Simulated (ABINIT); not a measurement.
Computed results, one entry a study.

```json
{"subject": "GaSe (R3m): zone-centre phonons", "lattice_ang": [[1.8382, 1.0613, 7.7689], [-1.8382, 1.0613, 7.7689], [0.0, -2.1225, 7.7689]], "atoms": [["Ga", 0.9493, 0.9493, 0.9493], ["Ga", 0.0503, 0.0503, 0.0503], ["Se", 0.2338, 0.2338, 0.2338], ["Se", 0.4325, 0.4325, 0.4325]], "method": "DFT LDA, scalar-relativistic, plane waves, HGH norm-conserving pseudopotentials", "program": "ABINIT 10.8.3", "settings_of_one_run": "cutoff 20 Ha, 6×6×6 k-mesh, nonlocal form spherical harmonics, fixed occupations, q point (0, 0, 0), field response on, tolvrs 1.00e-10", "notes": "The program’s warnings: Pseudopotential file pspxc: 1, not equal TO input ixc: 7 \n. The field response is not converged in its k mesh. ε∞, the Born charges and what follows from them are probably not converged in the k mesh. These are harmonic frequencies at zero temperature: anharmonic shifts and linewidths and thermal expansion are left out. The HGH files keep few electrons and have no core correction, which is cheap but rough for Ga. The structure comes from a database and need not be the phase that is stable at ambient conditions.", "results": {"space_group_after_relaxation": "R3m", "volume_per_atom": "22.7 Å³", "highest_optical_zone_centre_mode_no_lo_to_term": "313.2 cm⁻¹", "lowest_optical_zone_centre_mode": "60.5 cm⁻¹", "highest_mode_moved_by_the_lo_to_term_probably_not_converged_in_the_k_mesh": "249.1 cm⁻¹", "mean_high_frequency_dielectric_constant_probably_not_converged_in_the_k_mesh": "8.31", "largest_born_charge_in_size_third_of_the_trace_probably_not_converged_in_the_k_mesh": "1.87 e", "mean_static_dielectric_constant_probably_not_converged_in_the_k_mesh": "10.6", "imaginary_optical_modes_at_the_zone_centre_no_q_mesh_in_this_session": "none"}}
```

Measured cost of this study's runs, whether or not they are used above (ABINIT, LDA, GaSe, 4 atoms, k-mesh 6×6×6, cutoff 20 Ha), on shared hosts:

| run | hardware | runs | wall time |
| --- | --- | --- | --- |
| single point | 8 MPI ranks of Arm Neoverse V2 | 1 | 21 s |
| relax cell and atoms | 4 MPI ranks of Arm Neoverse V1 | 1 | 11 min |
| single point | 4 MPI ranks of Arm Neoverse V1 | 1 | 23 s |
| non-self-consistent bands | 4 MPI ranks of Arm Neoverse V1 | 1 | 11 s |
| zone-centre linear response | 4 MPI ranks of Arm Neoverse V1 | 1 | 7.3 min |
| zone-centre analysis | 1 thread of Arm Neoverse V1 | 2 | 0.55 s each |

Each time is that of one step. Some steps read the files of earlier runs, which need not all be listed here.

[Host names and launcher messages were left out of these logs when they were recorded.]

[Logs are printed without paths, hosts, clocks, repeated set-up lines and the standing remarks that a program may print on its own settings, such as how far it seeks lower states.]

[Hosts, paths, dates, database ids (printed as entryN), source tags and the programs' standing remarks are cut or masked in the printed files.]
